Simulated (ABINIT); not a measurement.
# A GW chain in ABINIT: BN (R3m), part 2 of 3

How does a plane-wave GW calculation on BN (R3m) run from the first input to the gap?

ABINIT 10.8.3; LDA and many-body steps on it, plane waves. Known limits of the many-body steps: not at the basis limit; coarse k mesh.

So far. Step 2 (Ground state): The gap is indirect, with the least direct gap 0.69 eV higher.

## (3) Bands along the symmetry lines

Level of this step: DFT, LDA, plane waves, norm-conserving pseudopotentials (ABINIT).

The cheap functional maps the bands first; the places of the edges decide which points the dearer methods must see.

run.abi

```
acell 3*1.0 Angstrom
rprim 
  1.251121783212 0.722335498301 3.372934403305
  -1.251121783212 0.722335498301 3.372934403305
  -0.000000000000 -1.444670996678 3.372934403289
ntypat 2
znucl 5 7
natom 2
typat 1 2
xred 
  0.999671200000 0.999671200000 0.999671200000
  0.332761800000 0.332761800000 0.332761800000
pp_dirpath "pseudos"
pseudos "B.upf, N.upf"
ecut 36
iscf -2
irdden 1
kptopt 0
nkpt 59
kpt 
  0.00000000 0.00000000 0.00000000
  -0.06250000 -0.06250000 -0.06250000
  -0.12500000 -0.12500000 -0.12500000
  -0.18750000 -0.18750000 -0.18750000
  -0.25000000 -0.25000000 -0.25000000
  -0.31250000 -0.31250000 -0.31250000
  -0.37500000 -0.37500000 -0.37500000
  -0.43750000 -0.43750000 -0.43750000
  -0.50000000 -0.50000000 -0.50000000
  -0.50000000 -0.46215525 -0.53784475
  -0.50000000 -0.42431050 -0.57568950
  -0.50000000 -0.38646574 -0.61353426
  -0.50000000 -0.34862099 -0.65137901
  -0.50000000 -0.31077624 -0.68922376
  -0.50000000 -0.27293149 -0.72706852
  -0.50000000 -0.23508673 -0.76491327
  -0.50000000 -0.19724198 -0.80275802
  -0.19724198 0.19724198 -0.50000000
  -0.17258673 0.17258673 -0.50000000
  -0.14793149 0.14793149 -0.50000000
  -0.12327624 0.12327624 -0.50000000
  -0.09862099 0.09862099 -0.50000000
  -0.07396574 0.07396574 -0.50000000
  -0.04931050 0.04931050 -0.50000000
  -0.02465525 0.02465525 -0.50000000
  0.00000000 0.00000000 -0.50000000
  0.00000000 0.00000000 -0.43750000
  0.00000000 0.00000000 -0.37500000
  0.00000000 0.00000000 -0.31250000
  0.00000000 0.00000000 -0.25000000
  0.00000000 0.00000000 -0.18750000
  0.00000000 0.00000000 -0.12500000
  0.00000000 0.00000000 -0.06250000
  0.00000000 0.00000000 0.00000000
  0.00000000 0.04357762 -0.04357762
  0.00000000 0.08715525 -0.08715525
  0.00000000 0.13073287 -0.13073287
  0.00000000 0.17431050 -0.17431050
  0.00000000 0.21788812 -0.21788812
  0.00000000 0.26146574 -0.26146574
  0.00000000 0.30504337 -0.30504337
  -0.00000000 0.34862099 -0.34862099
  -0.34862099 0.00000000 -0.65137901
  -0.36754337 0.00000000 -0.63245663
  -0.38646574 0.00000000 -0.61353426
  -0.40538812 0.00000000 -0.59461188
  -0.42431050 0.00000000 -0.57568950
  -0.44323287 0.00000000 -0.55676713
  -0.46215525 0.00000000 -0.53784475
  -0.48107762 0.00000000 -0.51892238
  -0.50000000 0.00000000 -0.50000000
  -0.43750000 0.00000000 -0.43750000
  -0.37500000 0.00000000 -0.37500000
  -0.31250000 0.00000000 -0.31250000
  -0.25000000 0.00000000 -0.25000000
  -0.18750000 0.00000000 -0.18750000
  -0.12500000 0.00000000 -0.12500000
  -0.06250000 0.00000000 -0.06250000
  0.00000000 0.00000000 0.00000000
istwfk *1
nband 11
nbdbuf 2
tolwfr 1e-08
nstep 40
prtwf 0
prtvol 0
indata_prefix "in"
outdata_prefix "out"
tmpdata_prefix "tmp"
```

The run is started by

```
$ OMP_NUM_THREADS=1 mpirun -n 4 abinit run.abi > log
```

Numbers of over 12 decimals in the logs are rounded to 6 here.

Log:

```text
.Version 10.8.3 of ABINIT. v10.8.2 released Aug 2026.

 Symmetries : space group R3 m (#160); Bravais hR (rhombohedral)
[... echo of the input left out ...]
== DATASET  1 ==================================================================
-   mpi_nproc: 4, omp_nthreads: 1 (-1 if OMP is not activated)

--- !DatasetInfo
iteration_state: {dtset: 1, }
dimensions: {natom: 2, nkpt: 59, mband: 11, nsppol: 1, nspinor: 1, nspden: 1, mpw: 1290, }
cutoff_energies: {ecut:  36.0, pawecutdg:  -1.0, }
electrons: {nelect:   8.00000000E+00, charge:   0.00000000E+00, occopt:   1.00000000E+00, tsmear:   1.00000000E-02, }

 Real(R)+Recip(G) space primitive vectors, cartesian coordinates (Bohr,Bohr^-1):
 R(1)=  2.3642775  1.3650163  6.3739223  G(1)=  0.2114811  0.1220987  0.0522964
 R(2)= -2.3642775  1.3650163  6.3739223  G(2)= -0.2114811  0.1220987  0.0522964
 R(3)=  0.0000000 -2.7300325  6.3739223  G(3)=  0.0000000 -0.2441973  0.0522964
 Unit cell volume ucvol=  1.2342249E+02 bohr^3
 Angles (23,13,12)=  3.98719868E+01  3.98719868E+01  3.98719868E+01 degrees

 getcut: wavevector=  0.0000  0.0000  0.0000  ngfft=  40  40  40
         ecut(hartree)=     36.000   => boxcut(ratio)=   2.13691

--- Pseudopotential description ------------------------------------------------
- B Generated using ONCVPSP code by D. R. Hamann
-  5.00000   3.00000  180309                  znucl, zion, pspdat
12 -1012 1 -1 1498                            pspcod,pspxc,lmax,lloc,mmax
     nproj     2     2
  pspatm : epsatm=    3.19369156
         --- l  ekb(1:nproj) -->
             0    8.437831    1.245441
             1   -3.670611   -0.766497
 pspatm: atomic psp has been read  and splines computed

- N Generated using ONCVPSP code by D. R. Hamann
-  7.00000   5.00000  180309                  znucl, zion, pspdat
12 -1012 1 -1 1058                            pspcod,pspxc,lmax,lloc,mmax
     nproj     2     2
  pspatm : epsatm=    5.30777321
         --- l  ekb(1:nproj) -->
             0    7.408032    0.617798
[...]
pspatm: atomic psp has been read  and splines computed

--------------------------------------------------------------------------------

================================================================================
 prteigrs : about to open file out_EIG
 Non-SCF case, kpt    1 (  0.00000  0.00000  0.00000), residuals and eigenvalues=
  6.22E-09  3.49E-09  2.94E-09  9.83E-09  7.29E-09  8.81E-09  8.35E-09  8.61E-09
[...]
-5.5710E-01 -6.6414E-02  4.0270E-02  4.0270E-02  2.6749E-01  5.1694E-01
  5.1694E-01  5.6392E-01  6.3331E-01  1.0316E+00  1.0977E+00
 Non-SCF case, kpt    2 ( -0.06250 -0.06250 -0.06250), residuals and eigenvalues=
  9.78E-10  3.61E-09  7.25E-10  3.31E-09  6.32E-09  2.10E-09  6.22E-09  8.67E-09
[...]
-5.5674E-01 -7.0063E-02  4.0243E-02  4.0243E-02  2.7404E-01  5.1684E-01
[...]
4.57E-09  3.14E-09  4.39E-09  4.97E-09  3.03E-09  2.08E-09  6.92E-09  3.35E-09
[...]
-5.5569E-01 -7.9921E-02  4.0172E-02  4.0172E-02  2.9245E-01  5.1655E-01
  5.1655E-01  5.6250E-01  6.3609E-01  1.0267E+00  1.0790E+00
[...]
Non-SCF case, kpt   58 ( -0.06250  0.00000 -0.06250), residuals and eigenvalues=
[...]
-5.5412E-01 -6.4556E-02  2.8597E-02  3.4679E-02  2.7551E-01  5.1520E-01
  5.2925E-01  5.5442E-01  6.4238E-01  1.0382E+00  1.0529E+00
 Non-SCF case, kpt   59 (  0.00000  0.00000  0.00000), residuals and eigenvalues=
[...]
-5.5710E-01 -6.6414E-02  4.0270E-02  4.0270E-02  2.6749E-01  5.1694E-01
  5.1694E-01  5.6392E-01  6.3331E-01  1.0316E+00  1.0977E+00

--- !ResultsGS
iteration_state: {dtset: 1, }
comment   : Summary of ground state results
lattice_vectors:
- [  2.3642775,   1.3650163,   6.3739223, ]
- [ -2.3642775,   1.3650163,   6.3739223, ]
- [ -0.0000000,  -2.7300325,   6.3739223, ]
lattice_lengths: [   6.93397,    6.93397,    6.93397, ]
lattice_angles: [ 39.872,  39.872,  39.872, ] # degrees, (23, 13, 12)
lattice_volume:   1.2342249E+02
convergence: {deltae:  0.000E+00, res2:  0.000E+00, residm:  9.834E-09, diffor:  0.000E+00, }
etotal    :  -1.34209425E+01
entropy   :   0.00000000E+00
fermie    :   8.94291685E-02
cartesian_stress_tensor: null
pressure_GPa: null
xred      :
- [  9.9967E-01,   9.9967E-01,   9.9967E-01,  B]
- [  3.3276E-01,   3.3276E-01,   3.3276E-01,  N]
cartesian_forces: null
force_length_stats: {min: null, max: null, mean: null, }

 Integrated electronic density in atomic spheres:
 ------------------------------------------------
 Atom  Sphere_radius  Integrated_density
[...]
================================================================================

 ----iterations are completed or convergence reached----

 Mean square residual over all n,k,spin=   48.502E-10; max=  98.342E-10
 reduced coordinates (array xred) for    2 atoms
[...]
cartesian coordinates (angstrom) at end:
    1      0.000000    -7.598e-11    10.115476
    2      0.000000    -2.529e-11     3.367151
 length scales=  1.889726125908  1.889726125908  1.889726125908 bohr
              =  1.000000000000  1.000000000000  1.000000000000 angstroms
 prteigrs : about to open file out_EIG
 Eigenvalues (hartree) for nkpt=  59  k points:
 kpt#   1, nband= 11, wtk=  1.00000, kpt=  0.0000  0.0000  0.0000 (reduced coord)
[...]
kpt#   2, nband= 11, wtk=  1.00000, kpt= -0.0625 -0.0625 -0.0625 (reduced coord)
[...]
kpt#   3, nband= 11, wtk=  1.00000, kpt= -0.1250 -0.1250 -0.1250 (reduced coord)
[...]
kpt#  58, nband= 11, wtk=  1.00000, kpt= -0.0625  0.0000 -0.0625 (reduced coord)
  -0.55412   -0.06456    0.02860    0.03468    0.27551    0.51520    0.52925    0.55442
   0.64238    1.03821    1.05289
 kpt#  59, nband= 11, wtk=  1.00000, kpt=  0.0000  0.0000  0.0000 (reduced coord)
  -0.55710   -0.06641    0.04027    0.04027    0.26749    0.51694    0.51694    0.56392
   0.63331    1.03164    1.09769

== END DATASET(S) ==============================================================
================================================================================

 -outvars: echo values of variables after computation  --------
            nband          11
             nkpt          59
          spgroup         160
 [... the other variables as echoed above ...]

 Calculation completed.
```

Run time: 10 s. Hardware: 4 MPI ranks of Arm Neoverse N1, shared host; peak memory 0.25 GiB.

This step gave:

| Property | Result |
| --- | --- |
| gap | 4.076 eV |
| k of the valence top | -0.1479, 0.1479, -0.5 |
| k of the conduction bottom | -0.5, 0, -0.5 |
| least direct gap | 4.618 eV |

The gap is 4.076 eV, −0.018 eV from the run before at this level.

The electronic bands at the labelled points (eV, zero at the top of the highest filled band; v1 is the highest filled band, c1 the lowest empty one):

| point | v4 | v3 | v2 | v1 | c1 | c2 | c3 | c4 |
| --- | --- | --- | --- | --- | --- | --- | --- | --- |
| Γ | -17.61 | -4.26 | -1.36 | -1.36 | 4.83 | 11.62 | 11.62 | 12.89 |
| halfway | -17.48 | -5.39 | -1.36 | -1.36 | 7.13 | 11.58 | 11.58 | 12.73 |
| T | -17.33 | -6.29 | -1.37 | -1.37 | 9.75 | 11.54 | 11.54 | 12.29 |
| halfway | -16.09 | -5.01 | -4.47 | -3.60 | 8.36 | 12.01 | 13.25 | 14.51 |
| H2 | -13.82 | -8.03 | -6.87 | -0.44 | 4.66 | 12.11 | 13.85 | 15.78 |
| jump to H0 | -13.82 | -8.03 | -6.87 | -0.44 | 4.66 | 12.11 | 13.85 | 15.78 |
| halfway | -14.04 | -8.53 | -5.86 | -0.22 | 4.96 | 11.53 | 13.52 | 14.20 |
| L | -14.38 | -8.96 | -4.16 | -0.66 | 5.12 | 9.91 | 12.68 | 14.67 |
| halfway | -16.42 | -5.10 | -2.97 | -2.95 | 6.87 | 9.54 | 11.35 | 16.06 |
| Γ | -17.61 | -4.26 | -1.36 | -1.36 | 4.83 | 11.62 | 11.62 | 12.89 |
| halfway | -15.93 | -5.74 | -4.12 | -2.20 | 7.55 | 8.26 | 12.66 | 15.04 |
| S0 | -13.76 | -8.03 | -7.04 | -0.17 | 4.48 | 12.04 | 13.61 | 16.15 |
| jump to S2 | -13.76 | -8.03 | -7.04 | -0.17 | 4.48 | 12.04 | 13.61 | 16.15 |
| halfway | -14.10 | -8.58 | -5.35 | -0.91 | 4.25 | 11.48 | 13.41 | 16.66 |
| F | -14.31 | -8.83 | -4.21 | -1.25 | 4.08 | 9.92 | 13.84 | 17.15 |
| halfway | -16.37 | -5.05 | -3.33 | -3.01 | 7.32 | 9.54 | 11.35 | 16.02 |
| Γ | -17.61 | -4.26 | -1.36 | -1.36 | 4.83 | 11.62 | 11.62 | 12.89 |

The electronic bands as a text plot (rows in eV, shown from -8.0 to 10.1 only; labels by their first letter):

```
    9.7 |     ++++            ++  ++       +          +++++++
    8.9 |    +    +             ++            +
    8.2 |   +      +                        ++
    7.4 |           +            +          ++             ++
    6.7 |                       + ++       +  +           +  +
    5.9 |  +         +              +     +              +    +
    5.2 |++           ++   +++++     +++++     +               ++
    4.4 |               +++                     +++++++++
    3.7 |
    2.9 |
    2.2 |
    1.4 |
    0.7 |
   -0.1 |               ****                   ****
   -0.8 |                   ****                   ***
   -1.6 |********     **        *    *****    *       ***     ***
   -2.4 |        *   *           *  **    * **           *   **
   -3.1 |         *              ***      **              ***
   -3.9 |         ***         ***   *** *** **         ****  ***
   -4.6 |**        **       **         *   *         **         *
   -5.4 |  *      ** *            **          *            **
   -6.1 |   ******  * **  **     *          ** *   **     *
   -6.9 |            *  **                    * ***
   -7.6 |             **        *              *         *
         Γ    T        H|H    L        Γ         S|S   F        Γ
```

## (4) Empty states on the mesh, 4×4×4 mesh, 16 bands

The sums over transitions need many empty states on a uniform mesh; this step solves for them.

run.abi

```
acell 3*1.0 Angstrom
rprim 
  1.251121783212 0.722335498301 3.372934403305
  -1.251121783212 0.722335498301 3.372934403305
  -0.000000000000 -1.444670996678 3.372934403289
ntypat 2
znucl 5 7
natom 2
typat 1 2
xred 
  0.999671200000 0.999671200000 0.999671200000
  0.332761800000 0.332761800000 0.332761800000
pp_dirpath "pseudos"
pseudos "B.upf, N.upf"
ecut 36
ngkpt 4 4 4
nshiftk 1
shiftk 0 0 0
kptopt 1
chksymbreak 0
iscf -2
irdden 1
istwfk *1
nband 16
nbdbuf 4
tolwfr 1e-09
nstep 60
prtvol 0
indata_prefix "in"
outdata_prefix "out"
tmpdata_prefix "tmp"
```

Log:

```text
.Version 10.8.3 of ABINIT. v10.8.2 released Aug 2026.

 Symmetries : space group R3 m (#160); Bravais hR (rhombohedral)
[... echo of the input left out ...]
== DATASET  1 ==================================================================
-   mpi_nproc: 4, omp_nthreads: 1 (-1 if OMP is not activated)

--- !DatasetInfo
iteration_state: {dtset: 1, }
dimensions: {natom: 2, nkpt: 13, mband: 16, nsppol: 1, nspinor: 1, nspden: 1, mpw: 1285, }
cutoff_energies: {ecut:  36.0, pawecutdg:  -1.0, }
electrons: {nelect:   8.00000000E+00, charge:   0.00000000E+00, occopt:   1.00000000E+00, tsmear:   1.00000000E-02, }

 Real(R)+Recip(G) space primitive vectors, cartesian coordinates (Bohr,Bohr^-1):
 R(1)=  2.3642775  1.3650163  6.3739223  G(1)=  0.2114811  0.1220987  0.0522964
 R(2)= -2.3642775  1.3650163  6.3739223  G(2)= -0.2114811  0.1220987  0.0522964
 R(3)=  0.0000000 -2.7300325  6.3739223  G(3)=  0.0000000 -0.2441973  0.0522964
 Unit cell volume ucvol=  1.2342249E+02 bohr^3
 Angles (23,13,12)=  3.98719868E+01  3.98719868E+01  3.98719868E+01 degrees

 getcut: wavevector=  0.0000  0.0000  0.0000  ngfft=  40  40  40
         ecut(hartree)=     36.000   => boxcut(ratio)=   2.13691

--- Pseudopotential description ------------------------------------------------
- B Generated using ONCVPSP code by D. R. Hamann
-  5.00000   3.00000  180309                  znucl, zion, pspdat
12 -1012 1 -1 1498                            pspcod,pspxc,lmax,lloc,mmax
     nproj     2     2
  pspatm : epsatm=    3.19369156
         --- l  ekb(1:nproj) -->
             0    8.437831    1.245441
             1   -3.670611   -0.766497
 pspatm: atomic psp has been read  and splines computed

- N Generated using ONCVPSP code by D. R. Hamann
-  7.00000   5.00000  180309                  znucl, zion, pspdat
12 -1012 1 -1 1058                            pspcod,pspxc,lmax,lloc,mmax
     nproj     2     2
  pspatm : epsatm=    5.30777321
         --- l  ekb(1:nproj) -->
             0    7.408032    0.617798
[...]
pspatm: atomic psp has been read  and splines computed

--------------------------------------------------------------------------------

================================================================================
 prteigrs : about to open file out_EIG
 Non-SCF case, kpt    1 (  0.00000  0.00000  0.00000), residuals and eigenvalues=
  1.65E-10  1.11E-10  6.98E-11  5.36E-10  1.91E-10  1.66E-10  9.50E-10  3.51E-10
  1.73E-10  3.89E-10  1.90E-10  5.03E-10  4.48E-10  5.54E-10  2.72E-10  1.12E-07
 -5.5710E-01 -6.6414E-02  4.0270E-02  4.0270E-02  2.6749E-01  5.1694E-01
  5.1694E-01  5.6392E-01  6.3331E-01  1.0316E+00  1.0965E+00  1.1589E+00
  1.1589E+00  1.2482E+00  1.2482E+00  1.4170E+00
 prteigrs : prtvol=0 or 1, do not print more k-points.

--- !ResultsGS
iteration_state: {dtset: 1, }
comment   : Summary of ground state results
lattice_vectors:
- [  2.3642775,   1.3650163,   6.3739223, ]
- [ -2.3642775,   1.3650163,   6.3739223, ]
- [ -0.0000000,  -2.7300325,   6.3739223, ]
lattice_lengths: [   6.93397,    6.93397,    6.93397, ]
lattice_angles: [ 39.872,  39.872,  39.872, ] # degrees, (23, 13, 12)
lattice_volume:   1.2342249E+02
convergence: {deltae:  0.000E+00, res2:  0.000E+00, residm:  9.890E-10, diffor:  0.000E+00, }
etotal    :  -1.34209425E+01
entropy   :   0.00000000E+00
fermie    :   8.94291685E-02
cartesian_stress_tensor: null
pressure_GPa: null
xred      :
- [  9.9967E-01,   9.9967E-01,   9.9967E-01,  B]
- [  3.3276E-01,   3.3276E-01,   3.3276E-01,  N]
cartesian_forces: null
force_length_stats: {min: null, max: null, mean: null, }

 Integrated electronic density in atomic spheres:
 ------------------------------------------------
 Atom  Sphere_radius  Integrated_density
[...]
================================================================================

 ----iterations are completed or convergence reached----

 Mean square residual over all n,k,spin=   40.550E-11; max=  98.898E-11
 reduced coordinates (array xred) for    2 atoms
       0.999671200000      0.999671200000      0.999671200000
       0.332761800000      0.332761800000      0.332761800000

 cartesian coordinates (angstrom) at end:
    1      0.000000    -7.598e-11    10.115476
    2      0.000000    -2.529e-11     3.367151
 length scales=  1.889726125908  1.889726125908  1.889726125908 bohr
              =  1.000000000000  1.000000000000  1.000000000000 angstroms
 prteigrs : about to open file out_EIG
 Eigenvalues (hartree) for nkpt=  13  k points:
 kpt#   1, nband= 16, wtk=  0.01563, kpt=  0.0000  0.0000  0.0000 (reduced coord)
  -0.55710   -0.06641    0.04027    0.04027    0.26749    0.51694    0.51694    0.56392
   0.63331    1.03164    1.09647    1.15891    1.15891    1.24824    1.24824    1.41701
 prteigrs : prtvol=0 or 1, do not print more k-points.

== END DATASET(S) ==============================================================
================================================================================

 -outvars: echo values of variables after computation  --------
            nband          16
             nkpt          13
          spgroup         160
 [... the other variables as echoed above ...]

 Calculation completed.
```

Elapsed: 5.2 s, on 4 MPI ranks; peak memory 0.24 GiB.

Numbers from this step:

```
gap                                                           : 4.679 eV
k of the valence top                                          : -0.25, 0.25, 0
k of the conduction bottom                                    : 0.5, 0.5, 0
least direct gap                                              : 5.326 eV
k points computed                                             : 13
lowest point of the top converged band, above the valence top : 24.56 eV
```

On this mesh the gap is 4.679 eV. The earlier step found 4.093 eV, so this mesh misses an edge.

[end of part 2 of 3]

[Paths, hosts, dates, memory and timing lines, banners, echoed tables and standing remarks are left out of the program output.]

[Logs are printed without paths, hosts, clocks, repeated set-up lines and the standing remarks that a program may print on its own settings, such as how far it seeks lower states.]

[Runs of the session that timed out or met a known fault of the program may be left out.]

[Hosts, paths, dates, database ids (printed as entryN), source tags and the programs' standing remarks are cut or masked in the printed files.]

[G0W0 gaps are taken among the corrected bands and points alone; a level outside them can change the order at an edge.]

[Where the unnamed code stands beside ABINIT at settings called matched, ABINIT's density can come from a denser mesh and the files from another edition; pairs whose starting gaps differed by over 0.03 eV were left out, so agreement reads better than it is.]
